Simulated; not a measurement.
## H_O (−1) in a 96-atom cell of SiO2 (P4_2/mnm)

Wanted: the geometry of H_O at charge −1 in SiO2 (P4_2/mnm), and the states that it brings. We take a cell of 96 host atoms with 1 O taken out and 1 H put in.

Main program and level: unnamed code; plane-wave PAW DFT, r2SCAN; relaxation and single points of a defect supercell at fixed charge in a uniform background.

## (1) Set-up

The cell holds 96 atoms: 32 Si, 63 O and 1 H. Its edges and angles: a = 9.926 Å, b = 9.926 Å, c = 11.836 Å, α = 53.4°, β = 53.4°, γ = 73.2°. It derives from SiO2 (space group P4_2/mnm). Nearest the centre at fractional (0.528, 0.722, 0.375): H81 at 0.00 Å, Si74 at 1.76 Å, Si85 at 1.76 Å, Si28 at 1.81 Å, O83 at 2.30 Å, O44 at 2.53 Å, O53 at 2.53 Å, O30 at 2.53 Å. The cell carries charge −1.

Known beforehand: the electronic dielectric constant, (3.41, 3.41, 3.58), and the static one, (11.60, 11.60, 9.01), computed on the host (DFPT, PBEsol, on the r2SCAN cell), and a cell off the functional's own equilibrium shifts the ionic part.

The cell's shortest repeat is 9.9 Å.

## (2) Relaxing the atoms, r2SCAN

Random displacements of about 0.05 Å break the site symmetry at the start, so that the relaxation can reach a distorted minimum if there is one. Forces are taken at one point at (¼, ¼, ¼). The cell holds 1 electron more than the neutral one, with a uniform background that keeps it neutral on the whole.

qm1.relax/input.yaml reads:

```yaml
crystal:
  lattice:
    - [0.0, 4.18479536, 2.66840475]
    - [4.18479536, 0.0, 2.66840475]
    - [4.18479536, 4.18479536, 0.0]
  atoms:
    - { symbol: Si, position: [0.0, 0.0, 0.0] }
    - { symbol: Si, position: [0.5, 0.5, 0.5] }
    - { symbol: Si, position: [0.25, 0.25, 0.25] }
    - { symbol: Si, position: [0.75, 0.75, 0.75] }
    - { symbol: O, position: [0.0, 0.0, 0.30610335] }
    - { symbol: O, position: [0.5, 0.5, 0.80610335] }
    - { symbol: O, position: [0.0, 0.0, 0.69389665] }
    - { symbol: O, position: [0.5, 0.5, 0.19389665] }
    - { symbol: O, position: [0.05610335, 0.44389665, 0.75] }
    - { symbol: O, position: [0.55610335, 0.94389665, 0.25] }
    - { symbol: O, position: [0.44389665, 0.05610335, 0.75] }
    - { symbol: O, position: [0.94389665, 0.55610335, 0.25] }
  supercell: [2, 2, 2]
  defects: [{ substitution: { at: 80, symbol: H } }]
total_charge: -1
basis:
  ecutwfc: 500
  xc_grid: 2
hamiltonian:
  xc: r2scan
  pseudopotentials: { kind: paw, paw: { folder: soft_1 } }
kpoints:
  mp_grid: { grid: [1, 1, 1], shift: [0.25, 0.25, 0.25] }
scf:
  occupations: { method: fixed }
  max_iter: 60
output:
  forces: true
  charged_corrections: { epsilon: [3.41, 3.41, 3.58], static_epsilon: [11.6, 11.6, 9.01] }
relax:
  f_tol: 0.02
  max_steps: 80
  random_displacement: { amplitude: 0.05, seed: 784 }
checkpoint:
  write: "../qm1.relax.run"
  compress: false
  write_wavefunctions: true
  write_every: 100000
```

Launch:

```console
> dft run input.yaml --threads 8 --pin off --max-ram 22609MiB --backend cpu --events-out ev --progress --plain --runs-dir out
```

Numbers of over 12 decimals in the logs are rounded to 6 here.

The program printed:

```text
[... repeated set-up lines and file paths are left out, and long positions are rounded to six places ...]
Engine: dft, aarch64-unknown-linux-gnu
Pseudopotentials: kind: paw
Pseudopotential: Si, paw, valence charge 4, recommended cutoff 500 eV (meta_gga), soft_1/Si.paw
Pseudopotential: O, paw, valence charge 6, recommended cutoff 500 eV (meta_gga), soft_1/O.paw
Pseudopotential: H, paw, valence charge 1, recommended cutoff 500 eV (meta_gga), soft_1/H.paw
Functional definition: r2SCAN
  parameter k0 = 0.174
  parameter k1 = 0.065
  parameter a1 = 4.9479
  exchange = r2scan_x(k0 = k0, k1 = k1, a1 = a1)
  correlation = r2scan_c
Crystal: 96 atoms, lattice volume = 747.688 Å³
Basis set: ecut = 500 eV, 18959 PW (Γ), exchange–correlation on 150×150×180 points (8 copies of the dense FFT grid, shifted against one another)
Bands: 350, of which v1, the nominal top of the filled ones, is band 254 counted from 1 (253 counted from 0)
Symmetry: 1 space group operations
k-points: 1
Non-local potential: Si, projectors of the file, l = 0: 2, l = 1: 2, l = 2: 1
Non-local potential: O, projectors of the file, l = 0: 2, l = 1: 2, l = 2: 1
Non-local potential: H, projectors of the file, l = 0: 2, l = 1: 1
PAW form: soft (Blöchl's): semilocal exchange-correlation on the pseudo side does not see the compensation charge
PAW frozen core: Si, regenerated for the run's functional (the file was generated under x = pbe(κ = 0.804, μ = 0.219515), c = pbe(β = 0.066725))
PAW frozen core: O, regenerated for the run's functional (the file was generated under x = pbe(κ = 0.804, μ = 0.219515), c = pbe(β = 0.066725))
PAW one-centre angular grid: Si, 302 points (default); XC on 160 Gauss nodes
PAW one-centre angular grid: O, 302 points (default); XC on 160 Gauss nodes
PAW one-centre angular grid: H, 302 points (default); XC on 160 Gauss nodes
Initial density: superposition of atomic densities (chi_scale 0.1, normalization cell, long waves kept (reshape's long-wave potential 0.26 eV rms))
Initial wavefunctions: pseudopotential atomic-orbital guess
Functional: x = r2scan, c = r2scan; τ floored in thin density (d = 2e-4 eV/Å³)
SCF iter   1: F=—  HF=-56388.185887 eV  |F-HF|=—  |Δ(HF+E_count)|=         —  Δρ=1.43e-1  dr2=1.31e2  dr2_τ=1.73e1  ethr=3.10e-3  ⟨swp⟩=5.0  Hψ=1134  notcnv=0  defer=94
preconditioner: auto → Resta (q_TF=auto, 2.558 Å⁻¹)  ε∞=3.2  [insulator: Δε(μ)=0.207 eV  Ē_g=20.837 eV  n_scr=200 (ndim 8)  ℏωp=30.6 eV  f_vac=0.000  ε∞_Penn≈3.2]
SCF iter   2: F=—  HF=-56368.133187 eV  |F-HF|=—  |Δ(HF+E_count)|=    2.01e1  Δρ=5.41e-2  dr2=1.56e1  dr2_τ=2.31e0  ethr=3.10e-3  ⟨swp⟩=3.0  Hψ=630  notcnv=0  defer=94
SCF iter   3: F=—  HF=-56371.750399 eV  |F-HF|=—  |Δ(HF+E_count)|=    3.62e0  Δρ=3.04e-2  dr2=6.19e0  dr2_τ=3.20e-1  ethr=3.07e-3  ⟨swp⟩=3.0  Hψ=690  notcnv=0  defer=94
SCF iter   4: F=—  HF=-56371.402154 eV  |F-HF|=—  |Δ(HF+E_count)|=   3.48e-1  Δρ=1.75e-2  dr2=2.37e0  dr2_τ=1.03e-1  ethr=1.22e-3  ⟨swp⟩=3.0  Hψ=362  notcnv=0  defer=94
SCF iter   5: F=—  HF=-56371.720432 eV  |F-HF|=—  |Δ(HF+E_count)|=   3.18e-1  Δρ=1.39e-2  dr2=2.16e0  dr2_τ=4.52e-2  ethr=4.66e-4  ⟨swp⟩=3.0  Hψ=362  notcnv=0  defer=94
SCF iter   6: F=—  HF=-56371.655427 eV  |F-HF|=—  |Δ(HF+E_count)|=   6.50e-2  Δρ=1.25e-2  dr2=1.82e0  dr2_τ=1.04e-2  ethr=4.26e-4  ⟨swp⟩=2.0  Hψ=264  notcnv=0  defer=94
SCF iter   7: F=—  HF=-56371.510742 eV  |F-HF|=—  |Δ(HF+E_count)|=   1.45e-1  Δρ=1.22e-2  dr2=1.81e0  dr2_τ=2.34e-2  ethr=3.58e-4  ⟨swp⟩=3.0  Hψ=266  notcnv=0  defer=91
SCF iter   8: F=—  HF=-56371.493086 eV  |F-HF|=—  |Δ(HF+E_count)|=   1.77e-2  Δρ=9.35e-3  dr2=9.73e-1  dr2_τ=1.02e-2  ethr=3.56e-4  ⟨swp⟩=2.0  Hψ=359  notcnv=0  defer=90
SCF iter   9: F=—  HF=-56371.496914 eV  |F-HF|=—  |Δ(HF+E_count)|=   3.83e-3  Δρ=8.92e-3  dr2=1.01e0  dr2_τ=1.50e-2  ethr=1.92e-4  ⟨swp⟩=2.0  Hψ=263  notcnv=0  defer=88
SCF iter  10: F=—  HF=-56371.482212 eV  |F-HF|=—  |Δ(HF+E_count)|=   1.47e-2  Δρ=3.78e-3  dr2=1.67e-1  dr2_τ=2.49e-3  ethr=1.92e-4  ⟨swp⟩=2.0  Hψ=263  notcnv=0  defer=88
SCF iter  11: F=—  HF=-56371.503103 eV  |F-HF|=—  |Δ(HF+E_count)|=   2.09e-2  Δρ=1.16e-2  dr2=1.67e0  dr2_τ=2.01e-2  ethr=3.28e-5  ⟨swp⟩=2.0  Hψ=263  notcnv=0  defer=88  recentre
SCF iter  12: F=—  HF=-56371.488795 eV  |F-HF|=—  |Δ(HF+E_count)|=   1.43e-2  Δρ=4.46e-3  dr2=2.19e-1  dr2_τ=3.13e-3  ethr=3.28e-5  ⟨swp⟩=2.0  Hψ=263  notcnv=0  defer=88
SCF iter  13: F=—  HF=-56371.489248 eV  |F-HF|=—  |Δ(HF+E_count)|=   4.52e-4  Δρ=6.25e-3  dr2=4.50e-1  dr2_τ=3.27e-3  ethr=3.28e-5  ⟨swp⟩=2.0  Hψ=263  notcnv=0  defer=88
SCF iter  14: F=—  HF=-56371.487709 eV  |F-HF|=—  |Δ(HF+E_count)|=   1.54e-3  Δρ=2.91e-3  dr2=1.04e-1  dr2_τ=1.04e-3  ethr=3.28e-5  ⟨swp⟩=1.0  Hψ=262  notcnv=0  defer=88
SCF iter  15: F=—  HF=-56371.489030 eV  |F-HF|=—  |Δ(HF+E_count)|=   1.32e-3  Δρ=4.62e-3  dr2=2.44e-1  dr2_τ=2.71e-3  ethr=2.06e-5  ⟨swp⟩=2.0  Hψ=263  notcnv=0  defer=88  recentre
SCF iter  16: F=—  HF=-56371.488369 eV  |F-HF|=—  |Δ(HF+E_count)|=   6.61e-4  Δρ=3.38e-3  dr2=1.27e-1  dr2_τ=1.02e-3  ethr=2.06e-5  ⟨swp⟩=1.0  Hψ=262  notcnv=0  defer=88
SCF iter  17: F=—  HF=-56371.488054 eV  |F-HF|=—  |Δ(HF+E_count)|=   3.15e-4  Δρ=1.67e-3  dr2=3.40e-2  dr2_τ=3.90e-4  ethr=2.06e-5  ⟨swp⟩=1.0  Hψ=262  notcnv=0  defer=88
SCF iter  18: F=—  HF=-56371.488084 eV  |F-HF|=—  |Δ(HF+E_count)|=   3.00e-5  Δρ=1.12e-3  dr2=1.47e-2  dr2_τ=2.35e-4  ethr=6.70e-6  ⟨swp⟩=1.0  Hψ=262  notcnv=0  defer=88
SCF iter  19: F=—  HF=-56371.488219 eV  |F-HF|=—  |Δ(HF+E_count)|=   1.35e-4  Δρ=2.34e-3  dr2=6.22e-2  dr2_τ=4.40e-4  ethr=2.90e-6  ⟨swp⟩=2.0  Hψ=263  notcnv=0  defer=88  recentre
SCF iter  20: F=—  HF=-56371.488069 eV  |F-HF|=—  |Δ(HF+E_count)|=   1.49e-4  Δρ=8.30e-4  dr2=7.67e-3  dr2_τ=5.06e-5  ethr=2.90e-6  ⟨swp⟩=1.0  Hψ=262  notcnv=0  defer=88
SCF iter  21: F=—  HF=-56371.488860 eV  |F-HF|=—  |Δ(HF+E_count)|=   7.90e-4  Δρ=1.24e-3  dr2=1.77e-2  dr2_τ=2.12e-4  ethr=1.51e-6  ⟨swp⟩=1.0  Hψ=350  notcnv=0  defer=88  recentre
SCF iter  22: F=—  HF=-56371.488809 eV  |F-HF|=—  |Δ(HF+E_count)|=   5.10e-5  Δρ=6.73e-4  dr2=5.18e-3  dr2_τ=8.75e-5  ethr=1.51e-6  ⟨swp⟩=1.0  Hψ=262  notcnv=0  defer=88
SCF iter  23: F=—  HF=-56371.488941 eV  |F-HF|=—  |Δ(HF+E_count)|=   1.32e-4  Δρ=1.92e-3  dr2=4.12e-2  dr2_τ=3.23e-4  ethr=1.02e-6  ⟨swp⟩=1.0  Hψ=262  notcnv=0  defer=88  recentre
SCF iter  24: F=—  HF=-56371.488888 eV  |F-HF|=—  |Δ(HF+E_count)|=   5.37e-5  Δρ=1.43e-3  dr2=2.28e-2  dr2_τ=2.01e-4  ethr=1.02e-6  ⟨swp⟩=1.0  Hψ=262  notcnv=0  defer=88
SCF iter  25: F=—  HF=-56371.488837 eV  |F-HF|=—  |Δ(HF+E_count)|=   5.02e-5  Δρ=9.66e-4  dr2=1.03e-2  dr2_τ=7.89e-5  ethr=1.02e-6  ⟨swp⟩=1.0  Hψ=262  notcnv=0  defer=88
[...]
relax step   3: F+E_penalty+E_count = -56375.61349211 eV  Δ(F+E_penalty+E_count) = -1.882e0 eV  max|allowed force component| = 2.339e0 eV/Å  Δτ_max = 0.2000 Å  (6 SCF iters, dr2 threshold 1.00e-4 eV, accepted)
relax step   4: F+E_penalty+E_count = -56376.61463594 eV  Δ(F+E_penalty+E_count) = -1.001e0 eV  max|allowed force component| = 1.647e0 eV/Å  Δτ_max = 0.1952 Å  (5 SCF iters, dr2 threshold 1.00e-4 eV, accepted)
relax step   5: F+E_penalty+E_count = -56377.02047372 eV  Δ(F+E_penalty+E_count) = -4.058e-1 eV  max|allowed force component| = 1.897e0 eV/Å  Δτ_max = 0.1617 Å  (6 SCF iters, dr2 threshold 1.00e-4 eV, accepted)
relax step   6: F+E_penalty+E_count = -56377.19418065 eV  Δ(F+E_penalty+E_count) = -1.737e-1 eV  max|allowed force component| = 5.204e-1 eV/Å  Δτ_max = 0.0461 Å  (5 SCF iters, dr2 threshold 1.00e-4 eV, accepted)
relax step   7: F+E_penalty+E_count = -56377.25583542 eV  Δ(F+E_penalty+E_count) = -6.165e-2 eV  max|allowed force component| = 3.016e-1 eV/Å  Δτ_max = 0.0461 Å  (5 SCF iters, dr2 threshold 2.04e-5 eV, accepted)
relax step   8: F+E_penalty+E_count = -56377.27870365 eV  Δ(F+E_penalty+E_count) = -2.287e-2 eV  max|allowed force component| = 7.221e-2 eV/Å  Δτ_max = 0.0228 Å  (5 SCF iters, dr2 threshold 6.85e-6 eV, accepted)
relax step   9: F+E_penalty+E_count = -56377.28092078 eV  Δ(F+E_penalty+E_count) = -2.217e-3 eV  max|allowed force component| = 4.051e-2 eV/Å  Δτ_max = 0.0095 Å  (6 SCF iters, accepted)
SCF iter   1: F=—  HF=-56377.281109 eV  |F-HF|=—  |Δ(HF+E_count)|=         —  Δρ=8.43e-4  dr2=3.17e-3  dr2_τ=1.09e-2  ethr=6.47e-6  ⟨swp⟩=5.0  Hψ=687  notcnv=0  defer=94
SCF iter   2: F=—  HF=-56377.281544 eV  |F-HF|=—  |Δ(HF+E_count)|=   4.35e-4  Δρ=4.68e-4  dr2=9.87e-4  dr2_τ=2.49e-5  ethr=6.24e-7  ⟨swp⟩=2.0  Hψ=553  notcnv=0  defer=94
SCF iter   3: F=—  HF=-56377.281427 eV  |F-HF|=—  |Δ(HF+E_count)|=   1.18e-4  Δρ=8.45e-5  dr2=3.05e-5  dr2_τ=7.50e-6  ethr=1.94e-7  ⟨swp⟩=2.0  Hψ=455  notcnv=0  defer=90
SCF iter   4: F=—  HF=-56377.282094 eV  |F-HF|=—  |Δ(HF+E_count)|=   6.67e-4  Δρ=3.34e-5  dr2=3.52e-6  dr2_τ=4.57e-7  ethr=6.00e-9  ⟨swp⟩=2.0  Hψ=509  notcnv=0  defer=90
SCF iter   5: F=—  HF=-56377.282096 eV  |F-HF|=—  |Δ(HF+E_count)|=   2.32e-6  Δρ=9.39e-6  dr2=4.44e-7  dr2_τ=1.00e-7  ethr=6.93e-10  ⟨swp⟩=2.0  Hψ=502  notcnv=0  defer=90
SCF iter   6: F=-56377.282096 eV  HF=-56377.282096 eV  |F-HF|=8.03e-9  |Δ(HF+E_count)|=   5.09e-8  Δρ=3.44e-6  dr2=4.12e-8  dr2_τ=4.75e-9  ethr=1.97e-11  ⟨swp⟩=5.0  Hψ=1060  notcnv=0
SCF 10 converged in 6 iterations: F = -56377.282096 eV  dr2 = 4.12e-8
relax step  10: F+E_penalty+E_count = -56377.28209634 eV  Δ(F+E_penalty+E_count) = -1.176e-3 eV  max|allowed force component| = 1.600e-2 eV/Å  Δτ_max = 0.0195 Å  (6 SCF iters, accepted)
NSCF: frozen V_eff on 1 k-points
the band table was solved once a step of the walk had ended and its energy, with any forces and stress, was formed, with the checks that follow a solve (1800 applications of the Hamiltonian). They found nothing against the state; [...]
iter 1 solved again at ethr=8.10e-12 eV; its pass at ethr=3.10e-3 eV (dr2=4.12e-8 eV) is discarded
SCF iter   1: F=—  HF=-56377.282096 eV  |F-HF|=—  |Δ(HF+E_count)|=         —  Δρ=3.44e-6  dr2=4.12e-8  dr2_τ=4.76e-9  ethr=8.10e-12  ⟨swp⟩=1.0  Hψ=973  notcnv=0
SCF iter   2: F=-56377.282096 eV  HF=-56377.282096 eV  |F-HF|=2.63e-9  |Δ(HF+E_count)|=   1.61e-9  Δρ=1.70e-6  dr2=9.93e-9  dr2_τ=5.39e-10  ethr=8.10e-12  ⟨swp⟩=3.0  Hψ=792  notcnv=0
SCF 11 converged in 2 iterations: F = -56377.282096 eV  dr2 = 9.93e-9
NSCF: frozen V_eff on 1 k-points
the band table was solved once a step of the walk had ended and its energy, with any forces and stress, was formed, with the checks that follow a solve (1126 applications of the Hamiltonian). They found nothing against the state; [...]
SCF converged after 2 iterations
Free energy (F): -56377.282096 eV
Harris-Foulkes:  -56377.282096 eV  (|F-HF|=2.63e-9)
Internal energy: -56377.282096 eV  (E = F + TS)
E sigma→0 (E₀):  -56377.282096 eV
Fermi energy:    13.195630 eV
--- Per-component energies (eV) ---
  E_band       = 636.339656
  E_kinetic    = 12561.851384
  E_local      = -19492.825850  (includes V_loc(G=0)·N_el)
  E_nonlocal   = 3885.067060
  E_hartree    = 7227.392620
  E_xc         = -6302.946738
  E_vxc        = -8284.402825  (∫ρ·V_xc dr)
  E_paw        = -27036.745091  (= ΣΔE_a)
  E_vpaw       = -2980.317243  (= ΣTr[D̂ρ^β])
  E_aug_tail   = 0.019425  (compensation charges beyond the density's cutoff)
  E_vtau       = 492.162506  (kinetic-family band-sum trace: ∫τ·v_τ [+ j·A + Jᵃ·Aᵃ] dr)
  E_ewald      = -27214.636755
  E_core_change = -4.458150  (= ΣΔE_core)
  E_smearing   = -0.000000  (= −TS)
  E_closure    = -0.000000  (closes the sum)
  E_deformation_potential = -19.114578  (in the stress; not in F)
  Σ components = -56377.282096   (vs F -56377.282096, Δ=0.00e0)
--- Forces (eV/Å), atoms counted from 1 ---
  atom   1  Si     0.00029602     0.00068757     0.00335757
  atom   2  Si     0.00183491     0.00010053     0.00036326
  [... 25 atoms left out ...]
  atom  28  Si    -0.00404473     0.00205379     0.00018758
  [... 1 atom left out ...]
  atom  30  O     -0.01015906    -0.00126965    -0.00351890
  [... 22 atoms left out ...]
  atom  53  O     -0.00017177    -0.00528060     0.00536382
  [... 20 atoms left out ...]
  atom  74  Si     0.00300376    -0.00571267    -0.01598539
  [... 3 atoms left out ...]
  atom  78  O      0.00107417     0.00881481     0.00539383
  atom  79  O     -0.00058396    -0.00236656    -0.00220699
  atom  80  O     -0.00672162    -0.00073884     0.00319016
  atom  81  H      0.00067048    -0.00194623    -0.00259039
  [... 1 atom left out ...]
  atom  83  O     -0.00515280     0.00646645     0.00251494
  [... 1 atom left out ...]
  atom  85  Si     0.00241479    -0.00188953     0.00986498
  [... 11 atoms left out ...]
  max |Σ_I F_I| component: 2.59e-3 eV/Å
--- Charged-cell corrections in eV (Makov–Payne, q = -1.000 e, ε = [11.600, 11.600, 9.010]) ---
  F (periodic)     = -56377.282096  (uncorrected; the corrections below are reported, never added to it)
  E_corr1          = +0.214881  (monopole, q²α_M/2ε̄L, of the cell on which ε is isotropic)
  F Makov-Payne    = -56377.067215  (F + E_corr1; no measured alignment; for a localised charge, not one spread in a band: unchecked)
  no potential alignment in this run, which stands beside a crystal: run the host's input off dft write-host-input, and read the two finished runs by dft place-levels (neither reads a slab, a wire or a sheet, whose cell leaves a vacuum)
--- Band table (eV) ---
  k-point 0: bands = ["-13.4587", "-12.8012", "-12.5421", "-12.5006", [... 342 left out ...] "23.8263", "23.9031", "23.9107", "23.9280"]
--- Relaxed structure (10 steps of the walk, 10 accepted, 0 SCFs on fresh bases) ---
  F+E_penalty+E_count = -56377.28209634 eV   max|allowed force component| = 1.600e-2 eV/Å
  atoms:
    - { symbol: Si, position: [-0.004684, -0.003573, 0.003803] }
    - { symbol: Si, position: [0.252377, 0.252675, 0.247154] }
    [... 25 atoms left out ...]
    - { symbol: Si, position: [0.362322, 0.886717, 0.375180] }
    [... 1 atom left out ...]
    - { symbol: O, position: [0.236529, 0.753785, 0.405428] }
    [... 22 atoms left out ...]
    - { symbol: O, position: [0.495434, 0.012423, 0.146557] }
    [... 20 atoms left out ...]
    - { symbol: Si, position: [0.741208, 0.728770, 0.264686] }
    [... 3 atoms left out ...]
    - { symbol: O, position: [0.747974, 0.746704, 0.406613] }
    - { symbol: O, position: [0.502351, 0.501007, 0.343683] }
    - { symbol: O, position: [0.747811, 0.746858, 0.098140] }
    - { symbol: H, position: [0.479564, 0.769559, 0.375234] }
    [... 1 atom left out ...]
    - { symbol: O, position: [0.743539, 0.505482, 0.375113] }
    [... 1 atom left out ...]
    - { symbol: Si, position: [0.520256, 0.507867, 0.485602] }
    [... 11 atoms left out ...]
```

Wall time 2.6 min (8 threads of Arm Neoverse V2, shared host); peak memory 2.5 GiB; 19 min of CPU time.

The steps of the relaxation:

```
step  energy less that of the first step (eV)  largest force component (eV/Å)
   1                                   0.0000                          2.5952
   2                                  -2.2428                          1.8144
   3                                  -4.1247                          2.3388
   4                                  -5.1258                          1.6466
   5                                  -5.5317                          1.8966
   6                                  -5.7054                          0.5204
   7                                  -5.7670                          0.3016
   8                                  -5.7899                          0.0722
   9                                  -5.7921                          0.0405
  10                                  -5.7933                          0.0160
```

The atoms that moved most (Å, from the sites as typed, ahead of the random displacement, the mean shift of all atoms taken out):

```csv
atom,dx,dy,dz,length
H81,0.402,-0.399,0.000,0.566
O83,-0.187,0.186,0.000,0.264
Si74,-0.054,0.054,-0.155,0.173
Si85,-0.054,0.053,0.155,0.173
Si28,0.101,-0.100,0.000,0.142
Si52,-0.086,0.086,0.000,0.122
O55,0.089,-0.052,0.047,0.113
O44,0.089,-0.051,-0.047,0.113
```

The largest force component ends at 0.0160 eV/Å, within the tolerance of 0.02 eV/Å. The energy fell by 5.79 eV, counted from the randomly displaced start.

Neighbours of H81 at the end:

```csv
atom,distance (Å)
Si28,1.387
Si74,2.143
Si85,2.143
O55,2.256
O44,2.257
O53,2.257
O30,2.257
O82,2.680
O22,2.681
```

Among the atoms that came to bonding distance: Si28–H81 1.39 Å (from 1.81); Si85–Si74 2.36 Å (from 2.67).

(Continued in part 2 of 2.)

[Logs are printed without paths, hosts, clocks, repeated set-up lines and the standing remarks that a program may print on its own settings, such as how far it seeks lower states.]

[Hosts, paths, dates, database ids (printed as entryN), source tags and the programs' standing remarks are cut or masked in the printed files.]

[A defect's name tells the site on which it was built; relaxed atoms can leave that site.]

[For some hosts the program warned that the k-mesh of the response run may be too coarse for force constants and the static dielectric constant; such warnings are not shown here.]
